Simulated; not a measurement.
# Angle-resolved view of bilayer InSe, part 2 of 4

Wanted: the bands by layer, the work function or ionisation potential, and valence spectra of bilayer InSe. Spin–orbit coupling is left out of the bands unless a step names it.

From the literature, measured:
- Band energy, 2L, splitting at Gamma between v and v1 (±3/2): 0.87 eV (micro-ARPES; exfoliated bilayer under graphene; 100 K; Graphene-covered film; difference of two fitted band energies). “Indirect to direct gap crossover in two-dimensional InSe revealed by ARPES”, 2019, arxiv:1901.06943.

DFT, PBEsol, plane-wave PAW, default files, scalar-relativistic.

So far, gap on the k-mesh (eV): step 2 (relaxing the atoms) 1.01.

## 3. Bands by layer (continued)

A(k,E), total over k along the path and E. Zero: valence-band maximum.

Values in eV⁻¹, 12 rows by 16 columns, each cell a mean:
```
1.8 1.7 2.0 3.5 2.8 3.2 3.7 3.6 3.6 4.5 4.3 3.5 3.2 4.5 2.9 1.9
2.4 2.1 2.0 2.2 3.3 1.8 0.3 0.7 2.1 0.7 0.5 1.4 1.7 1.1 1.5 2.4
2.9 3.1 2.9 2.3 1.9 1.8 2.2 2.2 2.0 3.3 3.1 2.2 2.0 2.8 3.4 3.0
0.3 0.2 0.1 0.1 0.2 0.9 1.5 1.2 0.4 0.2 0.7 1.6 1.8 1.0 0.2 0.3
0.1 0.1 0.1 0.2 0.8 1.0 1.1 1.0 0.9 0.4 0.2 0.1 0.1 0.1 0.1 0.1
0.4 1.0 1.8 1.9 2.0 4.1 7.0 5.4 3.2 2.3 2.0 1.3 0.5 0.5 0.5 0.4
4.0 2.9 1.9 3.9 4.9 4.4 1.6 3.2 4.5 4.2 4.5 5.0 5.5 4.4 3.6 4.0
1.9 3.8 4.8 3.0 2.0 0.4 0.5 0.4 1.2 2.4 2.1 2.4 2.9 4.1 3.8 2.0
3.4 2.0 1.1 1.6 1.9 1.7 1.5 1.6 1.8 1.9 1.2 1.0 0.7 0.8 1.9 3.3
1.2 1.6 1.9 1.3 0.2 0.1 0.1 0.1 0.2 0.7 1.8 1.3 0.4 0.5 0.9 1.2
2.6 2.2 1.9 1.9 1.8 1.8 1.7 1.7 1.8 1.8 1.9 2.4 3.0 3.0 2.8 2.6
0.2 0.2 0.1 0.1 0.1 0.1 0.2 0.1 0.1 0.1 0.1 0.3 0.5 0.4 0.3 0.2
```
Columns: k along the path (Å⁻¹) from 0 to 2.48; rows upwards: E (eV) from -7.18 to 4.87.

A(k,E), top over k along the path and E. Zero: valence-band maximum.

Ten even steps from '0' (0.01 eV⁻¹) to '9' (3.23 eV⁻¹), each cell a mean:
```
222112333223442234433211233222
001111221121002222122333333100
221111003200000000000011100122
222222321110001221000000000122
011222122101110113322111222210
110000000111111100122322221111
000000000001010000000000000000
000000000000000000000000000000
000000000011111100000000000000
000000111111111111100000000000
001121001359996421112100000000
222111145451014334442233222222
332223423300000231123566643333
112355331000000013222111133211
224310000001110000111111112322
221000002211111221000000000122
000000210000000001200000000000
000121000000000000011000000000
222100000000000000000222222222
222222211222222221122111111122
000000000000000000000001100000
000000000000000000000000000000
```
Columns: k along the path (Å⁻¹) from 0 to 2.48; rows upwards: E (eV) from -7.18 to 4.87.

A(k,E), middle over k along the path and E. Zero: valence-band maximum.

Values in eV⁻¹, 12 rows by 16 columns, each cell a mean:
```
0.55 0.49 0.57 1.13 0.84 0.88 1.07 1.04 1.13 1.49 1.37 1.08 0.94 1.35 0.92 0.56
0.56 0.52 0.55 0.62 1.07 0.72 0.10 0.29 0.80 0.23 0.18 0.49 0.63 0.39 0.35 0.55
0.75 0.82 0.83 0.78 0.75 0.78 1.12 1.02 0.75 1.11 1.03 0.71 0.59 0.86 0.95 0.77
0.07 0.05 0.04 0.04 0.06 0.35 0.52 0.46 0.17 0.07 0.23 0.56 0.65 0.33 0.06 0.07
0.03 0.03 0.04 0.09 0.35 0.40 0.37 0.38 0.40 0.17 0.05 0.04 0.04 0.03 0.03 0.03
0.13 0.31 0.64 0.71 0.76 1.54 2.89 2.08 1.21 0.92 0.69 0.39 0.18 0.18 0.16 0.12
1.22 1.04 0.76 1.59 2.04 2.15 1.12 1.81 1.93 1.87 2.00 1.93 1.89 1.48 1.13 1.21
0.76 1.26 1.74 1.03 0.98 0.24 0.18 0.16 0.66 0.78 0.59 0.95 1.34 1.71 1.44 0.81
1.49 1.07 0.66 0.89 0.79 0.70 0.57 0.64 0.77 0.94 0.66 0.48 0.29 0.34 0.95 1.47
0.51 0.64 0.79 0.53 0.08 0.05 0.04 0.04 0.05 0.27 0.76 0.53 0.17 0.19 0.36 0.50
1.01 0.83 0.62 0.50 0.41 0.37 0.34 0.35 0.39 0.44 0.57 0.87 1.17 1.18 1.10 1.03
0.08 0.07 0.04 0.03 0.02 0.03 0.04 0.03 0.03 0.02 0.04 0.10 0.19 0.16 0.10 0.08
```
Columns: k along the path (Å⁻¹) from 0 to 2.48; rows upwards: E (eV) from -7.18 to 4.87.

Peaks of A(k,E) at the labelled points: for each region the eleven nearest the zero at most, each over 6 % of that point's highest, and the highest may be left out; weight and spread sum the levels within three half widths or 0.3 eV, so near peaks share levels. Peaks of the spectral function, the first 40 of 95 rows:

| point | weight on | E (eV) | A (1/eV) | weight near the peak | rms spread of levels (eV) |
| --- | --- | --- | --- | --- | --- |
| K | total | -3.34 | 7.658 | 2 | 0.026 |
| K | total | -2.38 | 4.805 | 2 | 0.103 |
| K | total | -2.18 | 5.033 | 2 | 0.103 |
| K | total | -1.86 | 5.36 | 2 | 0.086 |
| K | total | -1.7 | 5.751 | 3 | 0.14 |
| K | total | -1.54 | 5.403 | 3 | 0.175 |
| K | total | -1.28 | 4.631 | 2 | 0.128 |
| K | total | 2.02 | 5.284 | 2 | 0.064 |
| K | total | 2.12 | 5.3 | 2 | 0.064 |
| K | total | 2.86 | 7.59 | 2 | 0.022 |
| K | total | 3.64 | 5.65 | 2 | 0.055 |
| K | top | -5.98 | 1.745 | 0.436 | 0 |
| K | top | -5.2 | 2.243 | 0.557 | 0 |
| K | top | -3.66 | 1.588 | 0.366 | 0.016 |
| K | top | -3.32 | 2.63 | 0.636 | 0.002 |
| K | top | -2.18 | 2.178 | 0.588 | 0.068 |
| K | top | -1.7 | 2.091 | 0.557 | 0.059 |
| K | top | -1.28 | 1.554 | 0.368 | 0.013 |
| K | top | 2.02 | 1.673 | 0.423 | 0.019 |
| K | top | 2.84 | 2.177 | 0.557 | 0.017 |
| K | top | 3.62 | 1.889 | 0.494 | 0.032 |
| K | top | 4.66 | 1.938 | 0.527 | 0.053 |
| K | middle | -3.34 | 2.067 | 0.498 | 0.024 |
| K | middle | -2.38 | 2.406 | 0.891 | 0.101 |
| K | middle | -2.18 | 1.829 | 0.891 | 0.101 |
| K | middle | -1.7 | 2.123 | 0.784 | 0.111 |
| K | middle | -1.54 | 1.469 | 1.04 | 0.187 |
| K | middle | -1.28 | 1.652 | 0.603 | 0.125 |
| K | middle | 2.02 | 1.238 | 0.442 | 0.064 |
| K | middle | 2.12 | 1.13 | 0.442 | 0.064 |
| K | middle | 2.86 | 2.281 | 0.605 | 0.022 |
| K | middle | 3.64 | 1.161 | 0.41 | 0.055 |
| K | middle | 3.7 | 1.185 | 0.41 | 0.055 |
| Γ | total | -3.8 | 4.093 | 1 | 0 |
| Γ | total | -3.2 | 4.1 | 1 | 0 |
| Γ | total | -1.1 | 10.21 | 7 | 0.117 |
| Γ | total | -0.84 | 22.23 | 9 | 0.126 |
| Γ | total | -0.04 | 4.319 | 1 | 0 |
| Γ | total | 1 | 4.118 | 1 | 0 |
| Γ | total | 1.82 | 4.208 | 1 | 0 |

The DOS has structure finer than the step of the table below, so its rows give means over 1 eV, whole bins alone (the curve runs from -16.4 to 5.50 eV). Peaks (eV: height): total -14.1: 67.3, -11.8: 11.4, -1.6: 10.8, 4.9: 13.4; Se 4p -2.4: 6.69, -2.0: 8.44, -1.6: 8.48, -1.1: 4.94; In 5p 2.3: 3.21, 3.0: 2.27, 4.0: 5.55, 4.9: 7.82; Se 4s -14.5: 2.82, -11.8: 7.94; In 5s -5.9: 4.54, -5.1: 1.83, 2.8: 2.60, 4.9: 0.770.

Table of DOS by E, zero at the valence-band maximum; means over each step; values in states/eV/cell:

| E (eV) | total | Se 4p | In 5p | Se 4s | In 5s | In 4d |
| --- | --- | --- | --- | --- | --- | --- |
| -15 | 3.01 | 0.0144 | 0.0432 | 0.331 | 0.00668 | 2.61 |
| -14 | 37.0 | 0.145 | 0.143 | 0.662 | 0.0554 | 36.0 |
| -13 | 1.68 | 0.0214 | 0.211 | 1.05 | 0.187 | 0.212 |
| -12 | 6.29 | 0.0432 | 0.816 | 4.24 | 0.211 | 0.974 |
| -11 | 0.0394 | 3.5e-5 | 0.00446 | 0.0280 | 9.8e-5 | 0.00673 |
| -10 | 0 | 0 | 0 | 0 | 0 | 0 |
| -9 | 0 | 0 | 0 | 0 | 0 | 0 |
| -8 | 0 | 0 | 0 | 0 | 0 | 0 |
| -7 | 0 | 2.3e-5 | 0 | 0 | 3.1e-5 | 0 |
| -6 | 4.01 | 1.21 | 0.470 | 0.225 | 2.07 | 0.0182 |
| -5 | 2.54 | 1.29 | 0.325 | 0.0730 | 0.821 | 0.00998 |
| -4 | 1.90 | 1.07 | 0.239 | 0.130 | 0.439 | 0.0118 |
| -3 | 5.04 | 3.24 | 1.46 | 0.0830 | 0.198 | 0.0297 |
| -2 | 8.47 | 6.48 | 1.59 | 0.108 | 0.183 | 0.0636 |
| -1 | 5.13 | 3.53 | 1.19 | 0.0483 | 0.273 | 0.0344 |
| 0 | 0.909 | 0.633 | 0.178 | 0.0122 | 0.0649 | 0.00486 |
| 1 | 0.0830 | 0.0234 | 0.0207 | 0.0121 | 0.0244 | 1.6e-4 |
| 2 | 4.34 | 1.43 | 1.47 | 0.224 | 0.983 | 0.0154 |
| 3 | 3.60 | 1.13 | 1.00 | 0.112 | 1.20 | 0.00731 |
| 4 | 4.91 | 0.842 | 2.85 | 0.234 | 0.290 | 0.00949 |

Simulated valence spectra by photon energy, shown to 13 eV, since a deeper line would dwarf them at some energies; the 100 % can be that line's tail at the edge; this run's widths, added to any smearing of the DOS itself: Gaussian 0.1 eV, Lorentzian 0.1 eV plus 0.08 an eV of depth. Intensity against binding energy, zero at the valence-band maximum; values in % of the maximum within 13 eV:

| binding energy (eV) | 21.2 eV | 100 eV | 1486.7 eV | 2150 eV | 9251.7 eV |
| --- | --- | --- | --- | --- | --- |
| -1.0 | 1.34 | 1.10 | 1.11 | 1.18 | 1.43 |
| -0.5 | 2.30 | 1.44 | 1.47 | 1.59 | 2.06 |
| 0.0 | 16.2 | 5.69 | 5.97 | 6.85 | 10.6 |
| 0.5 | 37.2 | 12.2 | 12.7 | 14.7 | 23.2 |
| 1.0 | 64.5 | 20.5 | 21.2 | 24.6 | 38.0 |
| 1.5 | 83.5 | 24.7 | 27.0 | 31.2 | 45.8 |
| 2.0 | 99.5 | 31.8 | 30.9 | 35.5 | 51.5 |
| 2.5 | 75.3 | 24.1 | 24.7 | 28.6 | 43.2 |
| 3.0 | 43.9 | 15.1 | 15.8 | 18.4 | 30.0 |
| 3.5 | 34.5 | 12.8 | 13.7 | 16.0 | 28.0 |
| 4.0 | 16.1 | 8.25 | 8.16 | 9.57 | 18.9 |
| 4.5 | 15.5 | 9.08 | 8.69 | 10.3 | 22.2 |
| 5.0 | 20.7 | 11.8 | 11.3 | 13.5 | 30.4 |
| 5.5 | 19.4 | 13.9 | 13.0 | 15.8 | 40.2 |
| 6.0 | 19.0 | 15.4 | 14.5 | 17.8 | 47.8 |
| 6.5 | 6.08 | 6.59 | 6.32 | 7.28 | 15.6 |
| 7.0 | 2.42 | 4.57 | 4.47 | 4.82 | 7.52 |
| 7.5 | 1.38 | 4.43 | 4.37 | 4.56 | 5.78 |
| 8.0 | 0.930 | 4.83 | 4.77 | 4.90 | 5.55 |
| 8.5 | 0.682 | 5.57 | 5.49 | 5.60 | 6.03 |
| 9.0 | 0.528 | 6.68 | 6.56 | 6.68 | 7.09 |
| 9.5 | 0.424 | 8.33 | 8.13 | 8.30 | 8.96 |
| 10.0 | 0.350 | 10.9 | 10.5 | 10.8 | 12.2 |
| 10.5 | 0.295 | 15.2 | 14.4 | 15.0 | 18.4 |
| 11.0 | - | 23.7 | 21.9 | 23.1 | 32.6 |
| 11.5 | - | 42.5 | 38.0 | 41.2 | 67.8 |
| 12.0 | - | 62.3 | 56.1 | 60.7 | 99.6 |
| 12.5 | - | 72.3 | 68.6 | 71.5 | 91.9 |

Maxima picked by a test of local sharpness, so broad peaks and shoulders can be missing; peaks within 0.45 eV of a curve's cut are left out. Valence peaks, by row:

| photon energy (eV) | binding energy (eV) | height (% of the maximum within 13 eV) | main shell | its share (%) |
| --- | --- | --- | --- | --- |
| 21.2 | 5.827 | 21.03 | Se 4p | 93.17 |
| 21.2 | 5.177 | 22.94 | Se 4p | 94.92 |
| 21.2 | 1.977 | 100 | Se 4p | 96.02 |
| 21.2 | 1.677 | 99.45 | Se 4p | 96.12 |
| 21.2 | 1.177 | 72.13 | Se 4p | 94.31 |
| 21.2 | 0.02711 | 16.6 | Se 4p | 95.75 |
| 100 | 14.13 | 322 | In 4d | 97.89 |
| 100 | 5.827 | 16.98 | In 5s | 39.91 |
| 100 | 1.977 | 31.87 | Se 4p | 83.08 |
| 100 | 1.727 | 30.13 | Se 4p | 83.81 |
| 100 | 1.177 | 23.38 | Se 4p | 78.88 |
| 100 | 0.02711 | 5.825 | Se 4p | 70.29 |
| 1487 | 14.13 | 332.3 | In 4d | 98.54 |
| 1487 | 5.827 | 15.85 | In 5s | 36.29 |
| 1487 | 1.977 | 31 | Se 4p | 82.31 |
| 1487 | 1.677 | 31.38 | Se 4p | 82.82 |
| 1487 | 1.177 | 23.35 | Se 4p | 77.75 |
| 1487 | 0.02711 | 6.112 | Se 4p | 71.03 |
| 2150 | 14.13 | 323.3 | In 4d | 98 |
| 2150 | 5.827 | 19.6 | In 5s | 40.98 |
| 2150 | 1.977 | 35.63 | Se 4p | 81.62 |
| 2150 | 1.677 | 36.15 | Se 4p | 82.19 |
| 2150 | 1.177 | 27.02 | Se 4p | 76.6 |
| 2150 | 0.02711 | 7.017 | Se 4p | 70.73 |
| 9252 | 14.13 | 202.1 | In 4d | 89.41 |
| 9252 | 12.08 | 100 | Se 4s | 72.26 |
| 9252 | 5.827 | 53.41 | In 5s | 64.83 |
| 9252 | 3.227 | 30.88 | Se 4p | 52.42 |
| 9252 | 2.377 | 45 | Se 4p | 66.73 |
| 9252 | 1.977 | 51.63 | Se 4p | 72.29 |
| 9252 | 1.677 | 52.33 | Se 4p | 73.33 |
| 9252 | 1.177 | 41.41 | Se 4p | 64.09 |
| 9252 | 0.02711 | 10.82 | Se 4p | 59.17 |

From the valence-band maximum. Planar mean, electrostatic potential against z:

z (Å), planar mean, electrostatic potential (eV) and a bar from the least value:
```
        0       5.54 ##############################
        1       5.54 ##############################
        2       5.54 ##############################
        3       5.54 ##############################
        4       5.54 ##############################
        5       5.53 ##############################
        6       5.33 #############################
        7       1.28 ####################
        8      -3.68 ########
        9      -7.02 
       10       1.31 ####################
       11      -0.69 ###############
       12      -7.18 
       13      -2.79 ##########
       14       2.99 ########################
       15       1.23 ####################
       16      -3.71 ########
       17      -7.10 
       18       1.35 ####################
       19      -0.64 ###############
       20      -7.11 
       21      -2.75 ##########
       22       3.11 ########################
       23       5.42 ##############################
       24       5.54 ##############################
       25       5.54 ##############################
       26       5.54 ##############################
       27       5.54 ##############################
       28       5.54 ##############################
```

Shapes are the site's partial DOS without matrix elements, which overweights lines from ligand s bands. The intensity by emission energy less the core level's binding energy, zero at the valence-band maximum; read off at these points; values in % of the unpolarised maximum:

| emission energy less the core level's binding energy (eV) | Se K-beta valence | Se K-beta valence, E along x | Se K-beta valence, E along y | Se K-beta valence, E along z | Se L3-N1 |
| --- | --- | --- | --- | --- | --- |
| -16.00 | 1.97 | 1.98 | 1.98 | 1.95 | 13.4 |
| -15.50 | 2.26 | 2.27 | 2.27 | 2.23 | 19.1 |
| -15.00 | 2.59 | 2.62 | 2.62 | 2.54 | 27.2 |
| -14.50 | 2.92 | 2.97 | 2.97 | 2.82 | 35.9 |
| -14.00 | 3.16 | 3.24 | 3.24 | 3.00 | 43.0 |
| -13.50 | 3.31 | 3.42 | 3.42 | 3.10 | 53.1 |
| -13.00 | 3.44 | 3.56 | 3.56 | 3.19 | 71.0 |
| -12.50 | 3.59 | 3.73 | 3.73 | 3.31 | 91.7 |
| -12.00 | 3.76 | 3.92 | 3.92 | 3.45 | 99.6 |
| -11.50 | 3.99 | 4.17 | 4.17 | 3.65 | 82.8 |
| -11.00 | 4.31 | 4.50 | 4.50 | 3.92 | 55.2 |
| -10.50 | 4.75 | 4.98 | 4.98 | 4.29 | 34.7 |
| -10.00 | 5.37 | 5.66 | 5.66 | 4.79 | 22.7 |
| -9.50 | 6.20 | 6.57 | 6.57 | 5.46 | 15.9 |
| -9.00 | 7.33 | 7.82 | 7.82 | 6.33 | 11.8 |
| -8.50 | 8.86 | 9.56 | 9.56 | 7.48 | 9.24 |
| -8.00 | 11.0 | 12.0 | 12.0 | 9.03 | 7.66 |
| -7.50 | 14.1 | 15.5 | 15.5 | 11.2 | 6.83 |
| -7.00 | 18.4 | 20.5 | 20.5 | 14.1 | 6.81 |
| -6.50 | 24.0 | 27.0 | 27.0 | 18.0 | 7.95 |
| -6.00 | 30.4 | 34.2 | 34.2 | 22.7 | 9.95 |
| -5.50 | 36.4 | 40.6 | 40.6 | 28.0 | 10.3 |
| -5.00 | 41.9 | 45.5 | 45.5 | 34.6 | 9.12 |
| -4.50 | 48.1 | 50.2 | 50.2 | 44.1 | 8.55 |
| -4.00 | 57.0 | 56.8 | 56.8 | 57.2 | 8.27 |
| -3.50 | 68.8 | 66.9 | 66.9 | 72.8 | 7.87 |
| -3.00 | 82.3 | 79.1 | 79.1 | 88.6 | 7.24 |
| -2.50 | 94.2 | 89.9 | 89.9 | 103 | 6.85 |
| -2.00 | 99.9 | 94.6 | 94.6 | 111 | 6.44 |
| -1.90 | 99.9 | 94.4 | 94.4 | 111 | 6.31 |
| -1.80 | 99.6 | 93.8 | 93.8 | 111 | 6.15 |
| -1.50 | 95.9 | 89.5 | 89.5 | 109 | 5.55 |
| -1.00 | 82.8 | 75.2 | 75.2 | 97.9 | 4.38 |
| -0.50 | 65.2 | 56.8 | 56.8 | 82.0 | 3.25 |
| 0.00 | 48.0 | 40.3 | 40.3 | 63.4 | 2.36 |
| 0.50 | 34.2 | 28.5 | 28.5 | 45.8 | 1.70 |
| 1.00 | 24.6 | 20.7 | 20.7 | 32.4 | 1.32 |

Shapes are the site's partial DOS without matrix elements, which overweights lines from ligand s bands. Emission peaks, by row:

| line | energy (eV) | height (%) |
| --- | --- | --- |
| Se K-beta valence | -1.927 | 100 |
| Se K-beta valence, E along x | -1.977 | 94.61 |
| Se K-beta valence, E along y | -1.977 | 94.61 |
| Se K-beta valence, E along z | -1.827 | 111.1 |
| Se L3-N1 | -12.08 | 100 |
| Se L3-N1 | -5.677 | 10.47 |

Broadened DOS, unweighted empty DOS against E, zero at the valence-band maximum; read off at these points:

| E (eV) | broadened DOS, unweighted empty DOS (states/eV/cell) |
| --- | --- |
| -0.95 | 0 |
| -0.75 | 0 |
| -0.55 | 0 |
| -0.35 | 0 |
| -0.15 | 0 |
| 0.05 | 1.6e-5 |
| 0.25 | 4.1e-4 |
| 0.45 | 0.00493 |
| 0.65 | 0.0281 |
| 0.85 | 0.0768 |
| 1.05 | 0.117 |
| 1.25 | 0.206 |
| 1.45 | 0.585 |
| 1.65 | 1.40 |
| 1.85 | 2.81 |
| 2.05 | 4.85 |
| 2.25 | 6.46 |
| 2.35 | 6.68 |
| 2.45 | 6.55 |
| 2.65 | 5.92 |
| 2.85 | 5.12 |
| 3.05 | 3.62 |
| 3.25 | 1.93 |
| 3.45 | 1.57 |
| 3.65 | 3.13 |
| 3.85 | 5.39 |
| 4.05 | 6.25 |
| 4.25 | 5.71 |
| 4.45 | 6.40 |
| 4.65 | 8.60 |
| 4.85 | 9.69 |

The spectra weight each projected shell by its atomic cross section (Dirac–Hartree–Slater) and angular factor, for unpolarised light with the analyser at 54.7° from the beam. Broadening, on top of any smearing of the DOS itself: a Gaussian of 0.1 eV and a Lorentzian of 0.1 eV plus 0.08 times the binding energy (full widths), Fermi edge at 300 K. Each atom is damped by exp[−depth/(λ cos θ)], θ = 30° from the normal, λ from the universal curve. Curves are cut 10 eV under the photon energy, above any shell that the free atom's threshold puts out of reach, or at the lower edge of the window: 10.8 eV at 21.2 eV, 16.4 eV at 100 eV, 16.4 eV at 1486.7 eV, 16.4 eV at 2150 eV and 16.4 eV at 9251.7 eV. Dipole terms alone, which is rough above 3 keV; no background, satellites or final-state effects.

Share of each shell in the spectrum's area (%), by photon energy:

| shell | 21.2 eV | 100 eV | 1486.7 eV | 2150 eV | 9251.7 eV |
| --- | --- | --- | --- | --- | --- |
| Se 4s | 0.0 | 7.8 | 5.2 | 6.9 | 25.3 |
| Se 4p | 94.8 | 8.3 | 8.5 | 9.5 | 13.1 |
| In 5s | 0.1 | 1.8 | 1.5 | 2.1 | 9.7 |
| In 5p | 5.1 | 0.8 | 1.1 | 1.4 | 3.4 |
| In 4d | 0.0 | 81.3 | 83.8 | 80.0 | 48.6 |

Cross sections used, in Mb an electron:

| shell | 21.2 eV | 100 eV | 1486.7 eV | 2150 eV | 9251.7 eV |
| --- | --- | --- | --- | --- | --- |
| Se 4s | - | 0.065 | 0.0011 | 5.4e-4 | 2.4e-5 |
| Se 4p | 2.0 | 0.027 | 6.9e-4 | 2.9e-4 | 4.9e-6 |
| In 5s | 0.0079 | 0.026 | 5.0e-4 | 2.6e-4 | 1.4e-5 |
| In 5p | 0.37 | 0.0074 | 2.4e-4 | 1.2e-4 | 3.4e-6 |
| In 4d | - | 0.13 | 0.0031 | 0.0011 | 8.1e-6 |

Regions along c: top from 18.4 to 25.0 Å, middle from 11.8 to 17.0 Å.

States with weight above 0.08 nearest the zero at K of the zone, within the window kept, -6.2 to 4.9 eV (levels that the program groups as degenerate share a row):

| E (eV) | weight, total | weight, top | weight, middle |
| --- | --- | --- | --- |
| -2.38 | 1.00 | 0.07 | 0.54 |
| -2.17 | 1.00 | 0.52 | 0.35 |
| -1.87 | 1.00 | 0.07 | 0.11 |
| -1.70 | 1.00 | 0.48 | 0.44 |
| -1.53 | 1.00 | 0.00 | 0.23 |
| -1.27 | 1.00 | 0.37 | 0.37 |
| 2.02 | 1.00 | 0.41 | 0.24 |
| 2.14 | 1.00 | 0.01 | 0.20 |
| 2.84 | 1.00 | 0.45 | 0.31 |
| 2.88 | 1.00 | 0.10 | 0.29 |

States with weight above 0.08 nearest the zero at Γ of the zone, within the window kept, -6.2 to 4.9 eV (levels that the program groups as degenerate share a row):

| E (eV) | weight, total | weight, top | weight, middle |
| --- | --- | --- | --- |
| -1.11 | 2.00 | 0.02 | 1.87 |
| -0.90 | 1.00 | 0.21 | 0.39 |
| -0.86 | 2.00 | 0.96 | 0.38 |
| -0.83 | 2.00 | 0.84 | 0.05 |
| -0.76 | 2.00 | 0.17 | 1.50 |
| -0.04 | 1.00 | 0.33 | 0.30 |
| 1.01 | 1.00 | 0.26 | 0.37 |
| 1.82 | 1.00 | 0.36 | 0.27 |
| 2.40 | 1.00 | 0.19 | 0.38 |
| 2.51 | 1.00 | 0.14 | 0.74 |

States with weight above 0.08 nearest the zero at M of the zone, within the window kept, -6.2 to 4.9 eV (levels that the program groups as degenerate share a row):

| E (eV) | weight, total | weight, top | weight, middle |
| --- | --- | --- | --- |
| -2.18 | 1.00 | 0.53 | 0.34 |
| -2.00 | 1.00 | 0.05 | 0.35 |
| -1.93 | 1.00 | 0.44 | 0.17 |
| -1.86 | 1.00 | 0.44 | 0.06 |
| -1.66 | 1.00 | 0.09 | 0.74 |
| -1.37 | 1.00 | 0.44 | 0.29 |
| -1.24 | 1.00 | 0.10 | 0.30 |
| 1.61 | 1.00 | 0.21 | 0.42 |
| 1.70 | 1.00 | 0.21 | 0.31 |
| 2.10 | 1.00 | 0.43 | 0.18 |

The largest force component on a free atom is 0.066 eV/Å. The relaxation held a dispersion term that this run leaves out, so the two needn't agree; the term doesn't enter the levels.

Cost of the run (SCF, states at listed k-points and DOS, PBEsol, InSe, 8 atoms, k-mesh 6×6×1, cutoff 420 eV): 54 s of wall time on 4 threads of Arm Neoverse V1, shared host.

[end of part 2 of 4]

[Logs are printed without paths, hosts, clocks, repeated set-up lines and the standing remarks that a program may print on its own settings, such as how far it seeks lower states.]

[Hosts, paths, dates, database ids (printed as entryN), source tags and the programs' standing remarks are cut or masked in the printed files.]

[Maps of the electrostatic potential energy from the program leave out the sawtooth potential of an applied field or a dipole correction, so their vacuum need not be flat; work functions include it.]
